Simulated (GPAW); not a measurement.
# Near-edge structure at the Sc K edge of ScHO2 (R-3m)

Aim: the near-edge shape at the Sc K edge of ScHO2 (R-3m), and what the core hole does to it.

Program: GPAW 26.7.0. Level of theory: X-ray absorption from dipole matrix elements to empty bands, plane-wave PAW LDA. Results are calculated unless marked as measured.

### Step 1. The structure

Symmetry: R-3m, No. 166, trigonal system. Conventional cell: a = 3.233 Å, b = 3.233 Å, c = 13.593 Å, α = 90.00°, β = 90.00°, γ = 120.00°. Sc has 6 O at 2.14 Å nearest. Nearest to O lie 1 H at 1.22 Å and 3 Sc at 2.14 Å. Nearest to H lie 2 O at 1.22 Å. Farther neighbours and most contacts between anions are not listed.

### Step 2. The field without a hole

The ground state comes first: it tells whether the system has a gap, which decides how the excited electron is treated.

scf.py reads:

```python
import numpy as np
from ase import Atoms
from ase.parallel import parprint, paropen
from gpaw import GPAW, PW, FermiDirac, Mixer, MixerDif, setup_paths
from gpaw.test import gen
setup_paths.insert(0, '.')
gen('Sc', name='nch1s', xcname='LDA', corehole=(1, 0, 0), write_xml=True)
from gpaw.mpi import world
world.barrier()

atoms = Atoms('ScO2H',
    cell=[[1.61658904, 0.93333812, 4.53092416],
     [-1.61658904, 0.93333812, 4.53092416],
     [0, -1.86667624, 4.53092416]],
    scaled_positions=[[0, 0, 0],
     [0.410299, 0.410299, 0.410299],
     [0.589701, 0.589701, 0.589701],
     [0.5, 0.5, 0.5]],
    pbc=True)
atoms.calc = calc = GPAW(legacy_gpaw=True, mode=PW(500), xc='LDA', setups={0: 'nch1s'},
    kpts={'size': (9, 9, 9), 'gamma': True}, occupations=FermiDirac(0.05),
    charge=0, mixer=Mixer(0.1, 5, 50), maxiter=150,
    convergence={'density': 0.0001}, txt='scf.txt')
energy = atoms.get_potential_energy() + calc.get_reference_energy()
ef = calc.get_fermi_level()
out = dict(energy=energy, fermi=ef, forces=atoms.get_forces().tolist())
parprint(f'all-electron energy {energy:.4f} eV, Fermi level {ef:.4f} eV')
ev = np.array([[calc.get_eigenvalues(k, s) for k in range(len(calc.get_ibz_k_points()))] for s in range(calc.get_number_of_spins())])
out['homo'], out['lumo'], out['counts'] = ev[ev < ef].max(), ev[ev > ef].min(), sorted(set((ev < ef).sum((0, 2)).tolist()))
out['filled'] = (ev[:, 0] < ef).sum(1).tolist()
import json
with paropen('out.json', 'w') as f:
    json.dump(out, f)
```

On the command line:

```
$ OMP_NUM_THREADS=1 mpirun -n 4 gpaw python scf.py
```

Numbers of over 12 decimals in the logs are rounded to 6 here.

Log:

```text
Input parameters:
  convergence: {density: 0.0001}
  kpts: {gamma: True,
         size: (9, 9, 9)}
  maxiter: 150
  mixer: {backend: pulay,
          beta: 0.1,
          method: separate,
          nmaxold: 5,
          weight: 50}
  mode: {ecut: 500.0,
         name: pw}
  occupations: {fixmagmom: False,
                name: fermi-dirac,
                width: 0.05}
  setups: {0: nch1s}

Initialize ...

[... PAW data sets ...]

Reference energy: -24809.573307  # eV

Spin-paired calculation

[... convergence settings ...]
Symmetries present (total): 4
  [... symmetry matrices ...]

729 k-points: 9 x 9 x 9 Monkhorst-Pack grid
205 k-points in the irreducible part of the Brillouin zone
       k-points in crystal coordinates                weights
   0:     0.00000000    0.00000000    0.00000000          1/729
   1:     0.00000000    0.00000000    0.11111111          2/729
   2:     0.00000000    0.00000000    0.22222222          2/729
   3:     0.00000000    0.00000000    0.33333333          2/729
   4:     0.00000000    0.00000000    0.44444444          2/729
   5:     0.11111111   -0.11111111    0.00000000          2/729
   6:     0.11111111   -0.11111111    0.11111111          4/729
   7:     0.11111111   -0.11111111    0.22222222          4/729
   8:     0.11111111   -0.11111111    0.33333333          4/729
   9:     0.11111111   -0.11111111    0.44444444          4/729
          ...
 204:     0.44444444    0.44444444    0.44444444          2/729

Wave functions: Plane wave expansion
  Cutoff energy: 500.000 eV
  Number of coefficients (min, max): 1022, 1051
  Pulay-stress correction: 0.000000 eV/Ang^3 (de/decut=0.000000)
  Using FFTW library
  Wavefunction extrapolation:
    Improved wavefunction reuse through dual PAW basis

Occupation numbers: Fermi-Dirac:
  width: 0.0500  # eV

Eigensolver
   Davidson(niter=2)

Densities:
  Coarse grid: 27*27*27 grid
  Fine grid: 54*54*54 grid
  Total Charge: 0.000000

Density mixing:
  Method: separate
  Backend: pulay
  Linear mixing parameter: 0.1
  old densities: 5
  Width of damping distribution: 1.1
  Damping of long wavelength oscillations: 50

[... Hamiltonian set-up ...]
Number of atoms: 4
Number of atomic orbitals: 22
Number of bands in calculation: 19
Number of valence electrons: 24
Bands to converge: occupied

... initialized

Initializing position-dependent things.

Density initialized from atomic densities
Creating initial wave functions:
  19 bands from LCAO basis set

       O

       H

       O

       Sc

Atomic positions and initial magnetic moments

Positions:
   0 Sc     0.000000    0.000000    0.000000    ( 0.0000,  0.0000,  0.0000)
   1 O     -0.000000   -0.000000    5.577101    ( 0.0000,  0.0000,  0.0000)
   2 O      0.000000   -0.000000    8.015672    ( 0.0000,  0.0000,  0.0000)
   3 H      0.000000    0.000000    6.796386    ( 0.0000,  0.0000,  0.0000)

Unit cell:
           periodic     x           y           z      points  spacing
  1. axis:    yes    1.616589    0.933338    4.530924    27     0.1016
  2. axis:    yes   -1.616589    0.933338    4.530924    27     0.1016
  3. axis:    yes    0.000000   -1.866676    4.530924    27     0.1016

  Lengths:   4.900383   4.900383   4.900383
  Angles:   38.524240  38.524240  38.524240

Effective grid spacing dv^(1/3) = 0.1277

iter:   1   -33.408968
iter:   2   -31.912731   -0.25  -0.92
iter:   3   -30.509604   -0.24  -1.03
iter:   4   -30.619572   -1.01  -1.37
iter:   5   -30.528166   -1.35  -1.37
iter:   6   -30.477557   -1.43  -1.73
iter:   7   -30.462406   -1.93  -2.05
iter:   8   -30.460877   -2.78  -2.31
iter:   9   -30.459621c  -2.93  -2.68
iter:  10   -30.459861c  -3.79  -2.96
iter:  11   -30.459705c  -4.04  -3.05
iter:  12   -30.459705c  -4.32  -3.46
iter:  13   -30.459704c  -4.77  -3.56
iter:  14   -30.459704c  -5.30  -3.63
iter:  15   -30.459704c  -5.72  -3.77
iter:  16   -30.459704c  -6.22  -4.00
iter:  17   -30.459704c  -6.65  -4.16c
iter:  18   -30.459704c  -7.12  -4.24c
iter:  19   -30.459703c  -7.77c -4.71c

Converged after 19 iterations.

Dipole moment: (0.000000, -0.000000, -0.000000) |e|*Ang

Energy contributions relative to reference atoms: (reference = -24809.573307)

Kinetic:        +16.735642
Potential:      -20.512943
External:        +0.000000
XC:             -26.837667
Entropy (-ST):   -0.000000
Local:           +0.155265
SIC:             +0.000000
--------------------------
Free energy:    -30.459703
Extrapolated:   -30.459703

Showing only first 2 kpts
 Kpt  Band  Eigenvalues  Occupancy
  0    10      2.19570    2.00000
  0    11      2.60236    2.00000
  0    12      7.24318    0.00000
  0    13      7.45480    0.00000

  1    10      2.09559    2.00000
  1    11      2.66538    2.00000
  1    12      7.29602    0.00000
  1    13      7.51199    0.00000

Fermi level: 3.91793

Gap: 3.871 eV
Transition (v -> c):
  (s=0, k=5, n=11, [0.11, -0.11, 0.00]) -> (s=0, k=168, n=12, [0.44, 0.00, 0.44])
Direct/indirect transitions are different
Direct gap: 4.296 eV
Transition at: (s=0, k=6, n=11, [0.11, -0.11, 0.11])

Forces in eV/Ang:
  0 Sc    0.00000    0.00000    0.00000
  1 O     0.00000   -0.00000   -0.46903
  2 O     0.00000    0.00000    0.46903
  3 H     0.00000    0.00000    0.00000
Scalar-relativistic atomic LDA calculation for Sc (Scandium, Z=21)
Core hole in 1s state (1s occupation: 2.0)
600 radial gridpoints.
|------------------------------------------------|
|------------------------------------------------|
[... the atom generator's iteration count ...]

Energy contributions:
-------------------------
Kinetic:     +767.457608
XC:           -37.092069
Potential:  -1492.606323
-------------------------
Total:       -762.240784

state      eigenvalue         ekin         rmax
-----------------------------------------------
1s^2.0 :  -161.115533   213.479235        0.048
2s^2.0 :   -17.378234    36.310250        0.284
2p^6.0 :   -14.259882    35.282801        0.232
3s^2.0 :    -2.010394     7.346128        0.926
3p^6.0 :    -1.233599     6.170333        0.967
3d^1.0 :    -0.125875     2.904225        1.096
4s^2.0 :    -0.157729     0.781674        3.069
4p^0.0 :    -0.055869     0.428549        4.035
-----------------------------------------------
(units: Bohr and Hartree)

Generating PAW setup
Kinetic energy of the core from tauc = 714.815722
Cutoffs:
rc(s)=2.320
rc(p)=2.420
rc(d)=2.260
rc(vbar)=2.260
rc(comp)=2.320
rc(nct)=2.420

Kinetic energy of the core states: 711.275779
Charge: 0.0
Core electrons: 10.0
Valence electrons: 11.0
Pseudo-core charge: 0.000003
Shape function alpha=1.858
Pseudo-electron charge 5.370589
state    eigenvalue         norm
--------------------------------
3s(2) :    -2.010394     0.485647
4s(2) :    -0.157729     0.974367
3p(6) :    -1.233599     0.308068
4p(0) :    -0.055869     0.980668
3d(1) :    -0.125875     0.602148
*d    :     0.874125
--------------------------------

Diagonalizing with gridspacing h=0.050

state   all-electron     PAW
-------------------------------
3s:      -2.010394    -2.010857
3p:      -1.233599    -1.234662
3d:      -0.125875    -0.126424
*f:                    0.063053
-------------------------------
all-electron energy -24840.0330 eV, Fermi level 3.9179 eV
```

Run time: 53 s. Hardware: 4 MPI ranks of Arm Neoverse V2, shared host; peak memory 0.23 GiB; 3.5 min of CPU time.

The mesh shows a gap of 3.87 eV, so the hole is first treated in a charged cell, without the excited electron.

### Step 3. Spectrum without a core hole, Sc atom 1

This cheap baseline ignores the attraction of the hole: it shows the absorber's empty states as they are in the ground state. The data set with a hole of occupation 0 only carries the core orbital.

The absorber has 6 O at 2.14 Å (distorted octahedral, site symmetry -3m).

xas.py reads:

```python
import numpy as np
from ase import Atoms
from ase.parallel import parprint, paropen
from gpaw import GPAW, PW, FermiDirac, Mixer, MixerDif, setup_paths
from gpaw.test import gen
setup_paths.insert(0, '.')
gen('Sc', name='nch1s', xcname='LDA', corehole=(1, 0, 0), write_xml=True)
from gpaw.mpi import world
world.barrier()

atoms = Atoms('ScO2H',
    cell=[[1.61658904, 0.93333812, 4.53092416],
     [-1.61658904, 0.93333812, 4.53092416],
     [0, -1.86667624, 4.53092416]],
    scaled_positions=[[0, 0, 0],
     [0.410299, 0.410299, 0.410299],
     [0.589701, 0.589701, 0.589701],
     [0.5, 0.5, 0.5]],
    pbc=True)
atoms.calc = calc = GPAW(legacy_gpaw=True, mode=PW(500), xc='LDA', setups={0: 'nch1s'},
    kpts={'size': (9, 9, 9), 'gamma': True}, occupations=FermiDirac(0.02),
    charge=0, mixer=Mixer(0.1, 5, 50), maxiter=150,
    convergence={'density': 0.0001}, txt='scf.txt')
energy = atoms.get_potential_energy() + calc.get_reference_energy()
ef = calc.get_fermi_level()
out = dict(energy=energy, fermi=ef, forces=atoms.get_forces().tolist())
parprint(f'all-electron energy {energy:.4f} eV, Fermi level {ef:.4f} eV')
ev = np.array([[calc.get_eigenvalues(k, s) for k in range(len(calc.get_ibz_k_points()))] for s in range(calc.get_number_of_spins())])
out['homo'], out['lumo'], out['counts'] = ev[ev < ef].max(), ev[ev > ef].min(), sorted(set((ev < ef).sum((0, 2)).tolist()))
out['filled'] = (ev[:, 0] < ef).sum(1).tolist()

from ase.units import Ha
from gpaw.xas import dipole_matrix_elements
nb = int(calc.get_number_of_electrons() / 2) + 33
top = nb
nscf = calc.fixed_density(kpts={'size': (7, 7, 7), 'gamma': True},
    convergence={'eigenstates': 1.0}, txt='nscf.txt')
nscf.diagonalize_full_hamiltonian(nbands=nb)
cell = atoms.cell.array
ops = [cell.T @ U.T @ np.linalg.inv(cell.T) for U in nscf.wfs.kd.symmetry.op_scc]
filled = [12]  # bands filled in the ground state, by spin
E = np.arange(-25, 34, 0.1)
fwhm = np.interp(E, [4, 25], [0.9, 3.5])
Y, X, zero, highest = 0, 0, 1e9, 1e9
for spin in range(nscf.get_number_of_spins()):
    wfs = nscf.wfs
    A = dipole_matrix_elements(wfs.setups[0])
    eps = np.zeros((wfs.kd.nibzkpts, nb))
    d = np.zeros((3, A.shape[1], wfs.kd.nibzkpts, nb), complex)
    for kpt in wfs.kpt_u:
        if kpt.s == spin and 0 in kpt.P_ani:
            eps[kpt.k] = kpt.eps_n * Ha
            d[:, :, kpt.k] = (kpt.weight * wfs.nspins / 2) ** 0.5 * np.inner(A, kpt.P_ani[0])
    world.sum(eps)
    world.sum(d)
    T = np.einsum('amkn,bmkn->abkn', d, d.conj()).real
    T = sum(np.einsum('ai,ijkn,bj->abkn', R, T, R) for R in ops) / len(ops)
    empty = np.ones_like(eps, bool) & (np.arange(nb) >= filled[spin])
    zero, highest = min(zero, eps[empty].min()), min(highest, eps[:, top - 1].min())
    lines = [(eps, T, empty)] if spin == 0 else lines + [(eps, T, empty)]
for eps, T, empty in lines:
    f = np.einsum('aakn->akn', T).reshape(3, -1)
    x = eps.ravel() - zero
    w = np.interp(x, E, fwhm) / 2.35482
    g = np.exp(-0.5 * ((E[:, None] - x) / w) ** 2) / (w * (2 * np.pi) ** 0.5)
    Y = Y + (f * empty.ravel()) @ g.T
    X = X + (f * ~empty.ravel()) @ g.T
out.update(E=E.round(2).tolist(), xas=Y.tolist(), xes=X.tolist(), zero=zero, valid=highest - zero, nk=len(eps), nb=nb)
for i in range(0, len(E), 10):
    parprint(f'{E[i]:7.2f}', *(f'{v:10.3e}' for v in Y[:, i]))
import json
with paropen('out.json', 'w') as f:
    json.dump(out, f)
```

On the command line:

```
$ OMP_NUM_THREADS=1 mpirun -n 4 gpaw python xas.py
```

Log:

```text
Input parameters:
  convergence: {density: 0.0001}
  kpts: {gamma: True,
         size: (9, 9, 9)}
  maxiter: 150
  mixer: {backend: pulay,
          beta: 0.1,
          method: separate,
          nmaxold: 5,
          weight: 50}
  mode: {ecut: 500.0,
         name: pw}
  occupations: {fixmagmom: False,
                name: fermi-dirac,
                width: 0.02}
  setups: {0: nch1s}

Initialize ...

[...]
*d    :     0.874125
--------------------------------

Diagonalizing with gridspacing h=0.050

state   all-electron     PAW
-------------------------------
3s:      -2.010394    -2.010857
3p:      -1.233599    -1.234662
3d:      -0.125875    -0.126424
*f:                    0.063053
-------------------------------
all-electron energy -24840.0330 eV, Fermi level 3.4179 eV
[...]
32.00  8.449e-07  8.449e-07  1.166e-06
  33.00  8.351e-07  8.351e-07  1.102e-06
[key lines of the parts left out:]
Converged after 19 iterations.
Dipole moment: (0.000000, -0.000000, -0.000000) |e|*Ang
Free energy:    -30.459703
Fermi level: 3.41793
```

Elapsed: 2.1 min, on 4 MPI ranks; peak memory 0.39 GiB; 8.5 min of CPU time.

The Sc K spectrum, Sc atom 1, no core hole (energy from the lowest empty level; intensity scaled to a mean of 1 over the first 20 eV; polarised curves are means over the symmetry-equivalent atoms):

```
E (eV)  isotropic  ε ⊥ c  ε ∥ c
  -2.0       0.00   0.00   0.00
  -1.0       0.00   0.00   0.00
   0.0       0.01   0.02   0.00
   1.0       0.05   0.06   0.02
   2.0       0.07   0.04   0.13
   3.0       0.23   0.16   0.36
   4.0       0.12   0.11   0.14
   5.0       0.26   0.22   0.35
   6.0       0.49   0.35   0.77
   7.0       0.59   0.40   0.95
   8.0       0.74   0.59   1.04
   9.0       0.83   0.72   1.07
  10.0       0.83   0.71   1.08
  11.0       0.76   0.67   0.92
  12.0       0.99   0.94   1.10
  13.0       1.46   1.40   1.59
  14.0       2.23   2.07   2.54
  15.0       2.80   2.85   2.71
  16.0       2.71   3.15   1.82
  17.0       1.97   2.39   1.11
  18.0       1.23   1.47   0.74
  19.0       1.03   1.19   0.69
  20.0       1.14   1.26   0.90
  21.0       1.24   1.28   1.18
  22.0       1.33   1.27   1.46
  23.0       1.50   1.36   1.77
  24.0       1.72   1.54   2.06
  25.0       1.93   1.77   2.25
  26.0       2.11   2.04   2.25
  27.0       2.20   2.28   2.02
  28.0       2.09   2.30   1.66
  29.0       1.81   2.02   1.40
  30.0       1.54   1.61   1.40
  31.0       1.40   1.31   1.56
  32.0       1.36   1.21   1.67
```

Main maxima below 30 eV (height): 3.0 eV (0.23), 9.5 eV (0.87), 15.4 eV (2.85) and 27.0 eV (2.20). A K edge sees empty p states. The first eV above the zero hold little dipole weight, as the lowest empty bands are of d character; the main edge, of 4p character, rises through 0.6 near 7 eV above the zero.

The same matrix elements for filled bands give the Sc K emission of Sc atom 1 (ground-state approximation; energy from the lowest empty level, largest value 1):

```
E (eV)  emission
-24.00      0.00
-23.25      0.00
-22.50      0.00
-21.75      0.01
-21.00      0.41
-20.25      0.64
-19.50      0.82
-18.75      0.40
-18.00      0.01
-17.25      0.00
-16.50      0.00
-15.75      0.00
-15.00      0.00
-14.25      0.00
-13.50      0.00
-12.75      0.00
-12.00      0.00
-11.25      0.00
-10.50      0.01
 -9.75      0.15
 -9.00      0.36
 -8.25      0.04
 -7.50      0.05
 -6.75      0.47
 -6.00      0.85
 -5.25      0.94
 -4.50      0.69
 -3.75      0.09
 -3.00      0.00
 -2.25      0.00
 -1.50      0.00
 -0.75      0.00
  0.00      0.00
  0.75      0.00
  1.50      0.00
  2.25      0.00
  3.00      0.00
```

Emission maxima: -20.6 eV (0.75), -19.2 eV (0.91), -9.2 eV (0.38) and -5.0 eV (1.00).

### Step 4. Reference energy of the supercell

The photon energy needs a difference of total energies, so the cell and mesh of the coming hole run are first run without a hole.

Changes to scf.py since step 2:

```diff
@@ -10,13 +10,37 @@
 
-atoms = Atoms('ScO2H',
-    cell=[[1.61658904, 0.93333812, 4.53092416],
-     [-1.61658904, 0.93333812, 4.53092416],
-     [0, -1.86667624, 4.53092416]],
+atoms = Atoms('Sc7O14H7',
+    cell=[[-3.23317809, -3.73335248, -4.53092416],
+     [-4.84976713, 0.93333812, 4.53092416],
+     [-1.61658904, 4.6666906, -4.53092416]],
     scaled_positions=[[0, 0, 0],
-     [0.410299, 0.410299, 0.410299],
-     [0.589701, 0.589701, 0.589701],
-     [0.5, 0.5, 0.5]],
+     [0.28571429, 0.42857143, 0.14285714],
+     [0.85714286, 0.28571429, 0.42857143],
+     [0.42857143, 0.14285714, 0.71428571],
+     [0.57142857, 0.85714286, 0.28571429],
+     [0.14285714, 0.71428571, 0.57142857],
+     [0.71428571, 0.57142857, 0.85714286],
+     [0.589701, 0.410299, 0.589701],
+     [0.87541529, 0.83887043, 0.73255814],
+     [0.44684386, 0.69601329, 0.01827243],
+     [0.01827243, 0.55315614, 0.30398671],
+     [0.16112957, 0.26744186, 0.87541529],
+     [0.73255814, 0.12458471, 0.16112957],
+     [0.30398671, 0.98172757, 0.44684386],
+     [0.410299, 0.589701, 0.410299],
+     [0.69601329, 0.01827243, 0.55315614],
+     [0.26744186, 0.87541529, 0.83887043],
+     [0.83887043, 0.73255814, 0.12458471],
+     [0.98172757, 0.44684386, 0.69601329],
+     [0.55315614, 0.30398671, 0.98172757],
+     [0.12458471, 0.16112957, 0.26744186],
+     [0.5, 0.5, 0.5],
+     [0.78571429, 0.92857143, 0.64285714],
+     [0.35714286, 0.78571429, 0.92857143],
+     [0.92857143, 0.64285714, 0.21428571],
+     [0.07142857, 0.35714286, 0.78571429],
+     [0.64285714, 0.21428571, 0.07142857],
+     [0.21428571, 0.07142857, 0.35714286]],
     pbc=True)
 atoms.calc = calc = GPAW(legacy_gpaw=True, mode=PW(500), xc='LDA', setups={0: 'nch1s'},
-    kpts={'size': (9, 9, 9), 'gamma': True}, occupations=FermiDirac(0.05),
+    kpts={'size': (3, 3, 3), 'gamma': True}, occupations=FermiDirac(0.02),
     charge=0, mixer=Mixer(0.1, 5, 50), maxiter=150,
```

On the command line:

```
$ OMP_NUM_THREADS=1 mpirun -n 4 gpaw python scf.py
```

Log:

```text
Input parameters:
  convergence: {density: 0.0001}
  kpts: {gamma: True,
         size: (3, 3, 3)}
  maxiter: 150
  mixer: {backend: pulay,
          beta: 0.1,
          method: separate,
          nmaxold: 5,
          weight: 50}
  mode: {ecut: 500.0,
         name: pw}
  occupations: {fixmagmom: False,
                name: fermi-dirac,
                width: 0.02}
  setups: {0: nch1s}

Initialize ...

[...]
4s(2) :    -0.157729     0.974367
3p(6) :    -1.233599     0.308068
4p(0) :    -0.055869     0.980668
3d(1) :    -0.125875     0.602148
*d    :     0.874125
--------------------------------

Diagonalizing with gridspacing h=0.050

state   all-electron     PAW
-------------------------------
3s:      -2.010394    -2.010857
3p:      -1.233599    -1.234662
3d:      -0.125875    -0.126424
*f:                    0.063053
-------------------------------
all-electron energy -173880.2486 eV, Fermi level 3.6547 eV
[key lines of the parts left out:]
Converged after 40 iterations.
Dipole moment: (0.000000, -0.000000, -0.000000) |e|*Ang
Free energy:   -213.235447
Fermi level: 3.65466
```

Run time: 3.7 min. Hardware: 4 MPI ranks; peak memory 0.46 GiB; 15 min of CPU time.

Reference energy: -173880.249 eV with the cores included.

(Continued in part 2 of 3.)

[Banner, clock and machine lines of the logs are left out without a mark of their own.]

[Logs are printed without paths, hosts, clocks, repeated set-up lines and the standing remarks that a program may print on its own settings, such as how far it seeks lower states.]

[Hosts, paths, dates, database ids (printed as entryN), source tags and the programs' standing remarks are cut or masked in the printed files.]

[Lists of maxima count a maximum above −3 eV only where it reaches 4 % of the highest in the window and stands out from its surroundings by 2 % of it (1.5 % where it reaches 55 %); shoulders and weaker maxima are passed over, and of the rest the first, up to two pre-edge ones and the few strongest are named.]
